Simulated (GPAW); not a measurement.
# Calculated records

## ZnS2 (Pa-3): one start, several treatments of the self-energy

It takes space group Pa-3 (No. 205, cubic). Conventional cell: a = 5.945 Å, b = 5.945 Å, c = 5.945 Å, α = 90.00°, β = 90.00°, γ = 90.00°. Nearest to Zn lie 6 S at 2.52 Å. Nearest to S lie 1 S at 2.06 Å and 3 Zn at 2.52 Å. Farther neighbours and most contacts between anions are not listed.

```xyz
12
Lattice="5.9454 0.0000 0.0000 0.0000 5.9454 0.0000 0.0000 0.0000 5.9454" Properties=species:S:1:pos:R:3 pbc="T T T"
Zn    2.9727    2.9727    0.0000
Zn    2.9727    0.0000    2.9727
Zn    0.0000    2.9727    2.9727
Zn    0.0000    0.0000    0.0000
S     0.5960    5.3494    2.3767
S     5.3494    2.3767    0.5960
S     2.3767    0.5960    5.3494
S     3.5687    3.5687    3.5687
S     5.3494    0.5960    3.5687
S     0.5960    3.5687    5.3494
S     3.5687    5.3494    0.5960
S     2.3767    2.3767    2.3767
```

```yaml
method: DFT, LDA, plane waves, PAW (and 3 further levels or steps)
program: GPAW 26.7.0
settings_of_one_run: cutoff 600 eV, GPAW PAW setups 1.2.1 data release, 2×2×2 k-mesh, nbands 717
notes: The cell and positions are those that the Materials Project relaxed with its own functionals (PBE, PBE+U or r2SCAN), kept fixed. Bands and cutoff are finite, so the gap is not at the basis limit. The miss can reach some tenths of an eV and take either sign; the mesh is an error of its own. The 2×2×2 mesh is coarse for this cell, which bears on the long-range parts of exchange and screening.
g0w0_godby_needs_plasmon_pole: 2.742 eV
one_shot_hse06: 2.936 eV
g0w0_extrapolated_in_the_cutoff: 2.771 eV
one_shot_pbe0: 3.652 eV
g0w0_full_frequency_hilbert_transform: 2.728 eV
known_limits: not at the basis limit; coarse k mesh
```

One-shot HSE06: +0.194 eV against G0W0, Godby-Needs plasmon pole. G0W0, extrapolated in the cutoff: +0.029 eV against G0W0, Godby-Needs plasmon pole, at other bands or cutoff, so not like for like.

Measured cost of this study's runs, whether or not they are used above (GPAW, ZnS2, 12 atoms, cutoff 600 eV), on shared hosts:

| run | level | k-mesh | bands | screening cutoff | frequencies | hardware | wall time |
| --- | --- | --- | --- | --- | --- | --- | --- |
| SCF | LDA | 4×4×4 | – | – | – | 8 MPI ranks of Arm Neoverse V1 | 80 s |
| states at fixed density | LDA | 2×2×2 | 717 | – | – | 4 MPI ranks of Arm Neoverse V1 | 6.6 min |
| G0W0 | LDA | 2×2×2 | 328 | 78 eV | plasmon pole | 8 MPI ranks of Arm Neoverse V1 | 79 s |
| hybrid levels | HSE06 on LDA | 2×2×2 | – | – | – | 8 MPI ranks of Arm Neoverse V1 | 4.1 s |
| G0W0 | LDA | 2×2×2 | – | 130 eV | plasmon pole | 8 MPI ranks of Arm Neoverse V1 | 6.9 min |
| hybrid levels | PBE0 on LDA | 2×2×2 | – | – | – | 8 MPI ranks of Arm Neoverse V1 | 3.6 s |
| G0W0 | LDA | 2×2×2 | 328 | 78 eV | full frequency | 8 MPI ranks of Arm Neoverse V1 | 2.8 min |

Each time is that of one step. Some steps read the files of earlier runs, which need not all be listed here.

[Paths, hosts, dates, memory and timing lines, banners, echoed tables and standing remarks are left out of the program output.]

[Logs are printed without paths, hosts, clocks, repeated set-up lines and the standing remarks that a program may print on its own settings, such as how far it seeks lower states.]

[Runs of the session that timed out or met a known fault of the program may be left out.]

[Hosts, paths, dates, database ids (printed as entryN), source tags and the programs' standing remarks are cut or masked in the printed files.]
